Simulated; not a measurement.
# SnP (Fm-3m): Grüneisen parameters, part 2 of 2

Wanted: mode Grüneisen parameters of SnP (Fm-3m).

DFT PBEsol, scalar-relativistic, plane waves, PAW; PAW set soft_1.

So far, highest frequency on the path or at a solved wavevector (cm⁻¹): step 2 (phonons on a q mesh) 254.

## Step 4: Phonons at the other volume, volume ratio 0.97

The phonons are repeated at this volume on the same k and q meshes.

File input.yaml:

```yaml
crystal:
  lattice:
    - [0.0, 2.7287636958, 2.7287636958]
    - [2.7287636958, 0.0, 2.7287636958]
    - [2.7287636958, 2.7287636958, 0.0]
  atoms:
    - { symbol: Sn, position: [0.5, 0.5, 0.5] }
    - { symbol: P, position: [0.0, 0.0, 0.0] }
kpoints:
  mp_grid: { grid: [16, 16, 16] }
hamiltonian:
  xc: pbesol
  pseudopotentials: { kind: paw, paw: { folder: soft_1 }, xc_functional: pbe }
scf:
  occupations: { method: methfessel_paxton, width: 0.2 }
output:
  eigenvalues: true
phonons:
  method: dfpt
  qmesh: [4, 4, 4]
  temperatures: { t_max: 1000, t_step: 50 }
  qpath:
    path:
      - [[0.0, 0.0, 0.0], [0.5, 0.0, 0.5], [0.625, 0.25, 0.625]]
      - [[0.375, 0.375, 0.75], [0.0, 0.0, 0.0], [0.5, 0.5, 0.5], [0.5, 0.25, 0.75], [0.5, 0.0, 0.5]]
    npoints: 10
```

Started as:

```
$ dft run input.yaml --threads 4 --pin off --max-ram 10240MiB --backend cpu --events-out ev --progress --plain --runs-dir out
```

Numbers of over 12 decimals in the logs are rounded to 6 here.

What it wrote:

```text
[...]
Crystal: 2 atoms, lattice volume = 40.638 Å³
Basis set: ecut = 420 eV, 821 PW (Γ), exchange–correlation on 54×54×54 points (8 copies of the dense FFT grid, shifted against one another)
Bands: 14, of which v1, the nominal top of the filled ones, is band 10 counted from 1 (9 counted from 0)
Symmetry: 48 space group operations
k-points: 145 of 4096
[...]
SCF iter   1: F=—  HF=-6690.112713 eV  |F-HF|=—  |Δ(HF+E_count)|=         —  Δρ=2.49e-2  dr2=3.73e-1  ethr=3.10e-3  ⟨swp⟩=5.8  Hψ=12663  notcnv=0
[...]
SCF iter   9: F=-6690.009117 eV  HF=-6690.009117 eV  |F-HF|=1.82e-12  |Δ(HF+E_count)|=  1.51e-10  S|Δr|=    0.00e0  Δρ=7.97e-8  dr2=2.03e-12  ethr=1.00e-12  ⟨swp⟩=9.3  Hψ=11684  notcnv=0
SCF 1 converged in 9 iterations: F = -6690.009117 eV  dr2 = 2.03e-12
[...]
NSCF: frozen V_eff on 145 k-points
[...]
SCF converged after 9 iterations
[...]
Free energy (F): -6690.009117 eV
[...]
Internal energy: -6690.009187 eV  (E = F + TS)
E sigma→0 (E₀):  -6690.009134 eV
Entropy (-TS):   0.000071 eV (0.035 meV/atom)
Fermi energy:    11.064346 eV
[...]
--- Band table (eV; the first three rows and the last of 145) ---
  k-point 0: bands = [... 6 lower, 9.6888, 9.6888, 9.6888, 9.6998, 16.7045, 16.7045, 16.7045, 17.3050]
  k-point 1: bands = [... 6 lower, 8.6405, 9.6924, 9.6924, 10.6422, 16.2974, 16.5578, 16.5578, 17.0660]
  k-point 2: bands = [... 6 lower, 7.5281, 9.7064, 9.7064, 11.4203, 15.7001, 15.7885, 15.7885, 17.2554]
  k-point 144: bands = [... 6 lower, 3.7626, 5.6261, 5.6261, 11.9744, 13.5906, 16.6698, 16.6698, 20.7152]
[...]
ASR residual: 5.041e-5 → 0.000e0 eV/Å²; symmetrization residual: 1.161e-6 eV/Å²
  ASR residual per site (eV/Å²): 4.14e-5 5.04e-5
  Γ frequencies (cm⁻¹): 0.00 0.00 0.00 160.22 160.22 160.22
--- Phonons (arbitrary-q DFPT): 8 irreducible q on the 4×4×4 mesh ---
[...]
interpolated dispersion: 62 rows × 6 modes
[...]
```

The job ended after 7.9 min (4 threads of Arm Neoverse V1, shared host; peak memory 5.1 GiB).

Numbers from this step:

```
sum-rule residual before enforcement                    : 5.04e-5 eV/Å²
highest frequency on the path or at a solved wavevector : 270.6 cm⁻¹
mean frequency                                          : 164.7 cm⁻¹
Debye temperature (second moment)                       : 331 K
logarithmic mean frequency                              : 148.5 cm⁻¹
highest optical mode at the zone centre (no LO-TO term) : 160.2 cm⁻¹
lowest optical zone-centre mode                         : 160.2 cm⁻¹
lowest mode on the q mesh (acoustic modes at Γ apart)   : 54.72 cm⁻¹
zero-point energy per atom                              : 30.63 meV
heat capacity at 300 K                                  : 23.50 J/(mol atoms K)
vibrational entropy at 300 K                            : 34.15 J/(mol atoms K)
```

Frequencies (cm⁻¹) solved at each irreducible wavevector; negative means imaginary. Frequencies by wavevector, by row:

```
q in reciprocal lattice units  star  mode 1  mode 2  mode 3  mode 4  mode 5  mode 6
                        0 0 0     1       0       0       0   160.2   160.2   160.2
                     0 0 0.25     8    81.1    81.1   117.6   193.4   197.6   197.6
                     0 0 -0.5     4   117.8   117.8   171.2   235.9   235.9   253.4
                  0 0.25 0.25     6    54.7    54.7   129.7   180.9   180.9   258.1
                  0 0.25 -0.5    24      92    98.8     127   229.1   230.2   248.1
                 0 0.25 -0.25    12    75.7   113.9   149.6   224.3   244.4     252
                  0 -0.5 -0.5     3      63      63    90.7   208.8   208.8   270.6
              0.25 -0.5 -0.25     6    82.7    82.7     124   228.4   241.5   241.5
```

The highest optical mode at the zone centre (no LO-TO term) is 160.2 cm⁻¹, +19.2 cm⁻¹ against the base run.

## Step 5: Relaxing at another volume, volume ratio 1.03

The volume is scaled by 1.03 and held; symmetry leaves nothing to relax, so this is a single point. The modes can then be followed against volume.

input.yaml, the sections that differ from step 4:

```yaml
crystal:
  lattice:
    - [0.0, 2.7839050915, 2.7839050915]
    - [2.7839050915, 0.0, 2.7839050915]
    - [2.7839050915, 2.7839050915, 0.0]
  atoms:
    - { symbol: Sn, position: [0.5, 0.5, 0.5] }
    - { symbol: P, position: [0.0, 0.0, 0.0] }
output:
  forces: true
  stress: true
  eigenvalues: true
# kpoints, hamiltonian, scf: as in step 4
# phonons: removed
```

What it wrote:

```text
[...]
Crystal: 2 atoms, lattice volume = 43.151 Å³
Basis set: ecut = 420 eV, 869 PW (Γ), exchange–correlation on 54×54×54 points (8 copies of the dense FFT grid, shifted against one another)
Bands: 14, of which v1, the nominal top of the filled ones, is band 10 counted from 1 (9 counted from 0)
Symmetry: 48 space group operations
[...]
k-points: 145 of 4096
[...]
--- Band table (eV; the first three rows and the last of 145) ---
  k-point 0: bands = [... 6 lower, 8.2832, 8.8510, 8.8510, 8.8510, 15.8304, 15.8304, 15.8304, 16.0582]
  k-point 1: bands = [... 6 lower, 7.5455, 8.8548, 8.8548, 9.4930, 15.3301, 15.5045, 15.5045, 16.0598]
  k-point 2: bands = [... 6 lower, 6.5314, 8.8688, 8.8688, 10.2097, 14.6925, 14.7181, 14.7181, 16.3298]
  k-point 144: bands = [... 6 lower, 3.0260, 5.0605, 5.0605, 10.9133, 12.5318, 15.7328, 15.7328, 19.2706]
[key lines of the parts left out:]
SCF converged after 7 iterations
Free energy (F): -6690.010228 eV
Fermi energy:    10.092515 eV
P = ⅓ Tr σ = -2.3006 GPa (-23.006 kbar)
```

It took 1.5 s on 4 threads; peak memory 0.37 GiB.

This step gave:

```yaml
pressure: -2.301 GPa
volume_per_atom: 21.58 Å³
```

The run ends at a pressure of -2.30 GPa.

## Step 6: Phonons at the other volume, volume ratio 1.03

The phonons are repeated at this volume on the same k and q meshes.

input.yaml, as its differences from that of step 5:

```diff
@@ -16,4 +16,11 @@
 output:
-  forces: true
-  stress: true
   eigenvalues: true
+phonons:
+  method: dfpt
+  qmesh: [4, 4, 4]
+  temperatures: { t_max: 1000, t_step: 50 }
+  qpath:
+    path:
+      - [[0.0, 0.0, 0.0], [0.5, 0.0, 0.5], [0.625, 0.25, 0.625]]
+      - [[0.375, 0.375, 0.75], [0.0, 0.0, 0.0], [0.5, 0.5, 0.5], [0.5, 0.25, 0.75], [0.5, 0.0, 0.5]]
+    npoints: 10
```

What it wrote:

```text
[...]
Crystal: 2 atoms, lattice volume = 43.151 Å³
Basis set: ecut = 420 eV, 869 PW (Γ), exchange–correlation on 54×54×54 points (8 copies of the dense FFT grid, shifted against one another)
Bands: 14, of which v1, the nominal top of the filled ones, is band 10 counted from 1 (9 counted from 0)
Symmetry: 48 space group operations
k-points: 145 of 4096
[...]
k-point 144: bands = [... 6 lower, 3.0260, 5.0605, 5.0605, 10.9132, 12.5319, 15.7328, 15.7328, 19.2706]
[...]
ASR residual: 6.875e-6 → 0.000e0 eV/Å²; symmetrization residual: 1.199e-7 eV/Å²
  ASR residual per site (eV/Å²): 6.87e-6 1.07e-6
  Γ frequencies (cm⁻¹): 0.00 0.00 0.00 121.27 121.27 121.27
--- Phonons (arbitrary-q DFPT): 8 irreducible q on the 4×4×4 mesh ---
[...]
interpolated dispersion: 62 rows × 6 modes
[...]
[key lines of the parts left out:]
SCF converged after 10 iterations
Free energy (F): -6690.010228 eV
Fermi energy:    10.092502 eV
```

Wall time 9 min (4 threads); peak memory 5.3 GiB.

This step gave:

```
sum-rule residual before enforcement                    : 6.87e-6 eV/Å²
highest frequency on the path or at a solved wavevector : 241 cm⁻¹
mean frequency                                          : 144.4 cm⁻¹
Debye temperature (second moment)                       : 289 K
logarithmic mean frequency                              : 131.5 cm⁻¹
highest optical mode at the zone centre (no LO-TO term) : 121.3 cm⁻¹
lowest optical zone-centre mode                         : 121.3 cm⁻¹
lowest mode on the q mesh (acoustic modes at Γ apart)   : 51.53 cm⁻¹
zero-point energy per atom                              : 26.86 meV
heat capacity at 300 K                                  : 23.83 J/(mol atoms K)
vibrational entropy at 300 K                            : 37.01 J/(mol atoms K)
```

The highest optical mode at the zone centre (no LO-TO term) is 121.3 cm⁻¹, -19.7 cm⁻¹ against the base run.

## Step 7: Grüneisen parameters

The Grüneisen parameter of a mode is minus the logarithmic change of its frequency with volume, −d ln ω / d ln V; weighted by heat capacity it gives the expansion.

Numbers from this step:

```
bulk modulus : 83.9 GPa
```

The phonon branches at the labelled points (cm⁻¹):

```
    point  branch 1  branch 2  branch 3  branch 4  branch 5  branch 6
        Γ         0         0         0       141       141       141
  halfway        53        53       122       162       162       245
        X        62        62        88       189       189       253
  halfway        70        77        85       197       198       242
        U        80        88       109       216       217       226
jump to K        80        88       109       216       217       226
  halfway        66        95       128       173       215       215
        Γ         0         0         0       141       141       141
  halfway        77        77       113       174       182       182
        L       111       111       164       223       223       238
  halfway        96       101       139       222       226       234
        W        80        80       117       215       223       223
  halfway        72        84        90       202       205       236
        X        62        62        88       189       189       253
```

The same for volume x 0.97:

```
point  branch 1  branch 2  branch 3  branch 4  branch 5  branch 6
    Γ         0         0         0       160       160       160
    X        63        63        91       209       209       271
    U        82        92       114       232       233       244
    K        82        92       114       232       233       244
    Γ         0         0         0       160       160       160
    L       118       118       171       236       236       253
    W        83        83       124       228       242       242
    X        63        63        91       209       209       271
```

The same for volume x 1.03:

```
point  branch 1  branch 2  branch 3  branch 4  branch 5  branch 6
    Γ         0         0         0       121       121       121
    X        59        59        84       171       171       236
    U        77        84       105       200       202       208
    K        77        84       105       200       202       208
    Γ         0         0         0       121       121       121
    L       105       105       158       211       211       223
    W        77        77       111       203       206       206
    X        59        59        84       171       171       236
```

The first set of phonon branches as a text plot (rows in cm⁻¹):

```
    265 |
    254 |       *******                                        **
    242 |      *       *    ***                  ****         *
    231 |    **         ********                *   *****   **
    220 |                 ***   *              **************
    209 |   *           **   **               *             **
    197 |              *       * *           *                **
    186 |        ******                     *                   *
    175 |  *    *               * **        *
    163 |      *                    *      *    ****
    152 | *                      *  *    **    *    **
    141 |**  **             ****     *****    *       *
    130 |  **   *          *    * ***        *         **
    118 |      * *                          *            ***
    107 |    **   **     ** **** *             *******      *
     96 |   *       *      *    *          *  *      ***     *
     85 |            ******      ***         *          *********
     73 |              **  *****          * *               ***
     62 |  *     ******         *****      *                   **
     51 |    ****                 ***    **
     39 | * *                            *
     28 |  *                        **  *
     17 | *                          *  *
      6 |*                            **
         Γ           X  U|K            Γ         L        W     X
```

Mode Grueneisen parameter -dln(w)/dln(V), modes matched by rank; at Γ the acoustic branches take the value of a neighbouring point of the path. The mode Grüneisen parameters at the labelled points ():

```
    point  branch 1  branch 2  branch 3  branch 4  branch 5  branch 6
        Γ     -0.48     -0.48      2.00      4.63      4.63      4.63
  halfway      1.00      1.00      1.95      3.89      3.89      1.68
        X      0.98      0.98      1.24      3.37      3.37      2.29
  halfway      1.20      1.15      1.22      3.08      2.96      2.42
        U      1.15      1.57      1.42      2.49      2.32      2.65
jump to K      1.15      1.57      1.42      2.49      2.32      2.65
  halfway      0.94      2.11      1.72      3.70      2.22      2.18
        Γ     -0.56      1.82      1.50      4.63      4.63      4.63
  halfway      1.80      1.80      1.33      3.67      2.87      2.87
        L      1.88      1.88      1.38      1.87      1.87      2.11
  halfway      1.62      1.72      1.50      2.26      1.97      2.20
        W      1.19      1.19      1.91      1.98      2.69      2.69
  halfway      1.02      1.20      1.56      2.62      2.97      2.52
        X      0.98      0.98      1.24      3.37      3.37      2.29
```

The mode Grüneisen parameters as a text plot (rows in , shown from -0.5 to 5.4 only):

```
   5.25 |  *
   5.01 |                            *
   4.76 | *  **                  *      **
   4.52 |*                           **** *
   4.28 |                            *   * *
   4.03 | *                         *
   3.79 |      *                *         * *
   3.54 |                         ***
   3.30 |       *******                    *                   **
   3.06 |  *           *       *             *                *
   2.81 |               *  * **  ***        *              ****
   2.57 |               *** *                **          ******
   2.33 |   *       **** ***    **            **      ***   ** **
   2.08 |******   **       *********           ********* ***
   1.84 |    *****         ******   ****    ***********  ****
   1.59 |      ** **     ****    ******* ***         ****    *
   1.35 |           *** ***  **         **************  *     *
   1.11 |      ****** *******  *                         ********
   0.86 |            *          *                             ***
   0.62 |    **
   0.37 |                        *
   0.13 |
  -0.11 |   *                     **
  -0.36 |***                        *
         Γ           X  U|K            Γ         L        W     X
```

(dS/dlnV)/C_V. Table of thermodynamic Grueneisen parameter by temperature:

```
temperature (K)  thermodynamic Grueneisen parameter
             50                                1.68
            100                                1.92
            150                                1.98
            200                                2.00
            250                                2.01
            300                                2.01
            350                                2.02
            400                                2.02
            450                                2.02
            500                                2.02
            550                                2.02
            600                                2.02
            650                                2.02
            700                                2.02
            750                                2.02
            800                                2.02
            850                                2.02
            900                                2.02
            950                                2.02
           1000                                2.02
```

Gamma C_V/(B V) at the static volume. The volume expansion by temperature:

```
temperature (K)  volume expansion (1e-6/K)
             50                       12.7
            100                       30.1
            150                       38.2
            200                       41.9
            250                       43.9
            300                       45.0
            350                       45.7
            400                       46.2
            450                       46.5
            500                       46.7
            550                       46.9
            600                       47.0
            650                       47.1
            700                       47.2
            750                       47.3
            800                       47.3
            850                       47.4
            900                       47.4
            950                       47.4
           1000                       47.5
```

## Step 8: Results

```json
{
 "bulk modulus": "83.9 GPa",
 "thermodynamic Grüneisen parameter at 300 K": "2.012",
 "volume expansion at 300 K, estimated": "44.99 × 10⁻⁶ K⁻¹"
}
```

What this shows: By this estimate the volume grows by 45.0 × 10⁻⁶ per kelvin at 300 K. The highest optical mode at Γ goes from 160 to 121 cm⁻¹ as the cell grows, a Grüneisen parameter of 4.64. Mode parameters on the path run from -0.56 to 5.6, with a median of 1.9. Modes with negative values stiffen as the cell grows and pull against the expansion. Branches are matched by rank, so values near crossings are rough. The expansion is the Grüneisen estimate at the static volume, with the static bulk modulus. With no gap, or one that is small against the smearing, the frequencies hang on the k mesh and the smearing, most of all near Kohn anomalies. The phonon runs are without spin polarisation, although the cell has an odd electron count. Spin-orbit coupling is left out, which can matter for the heavy elements here. The PAW files were made for PBE and serve the other functionals too.

[Logs are printed without paths, hosts, clocks, repeated set-up lines and the standing remarks that a program may print on its own settings, such as how far it seeks lower states.]

[Hosts, paths, dates, database ids (printed as entryN), source tags and the programs' standing remarks are cut or masked in the printed files.]
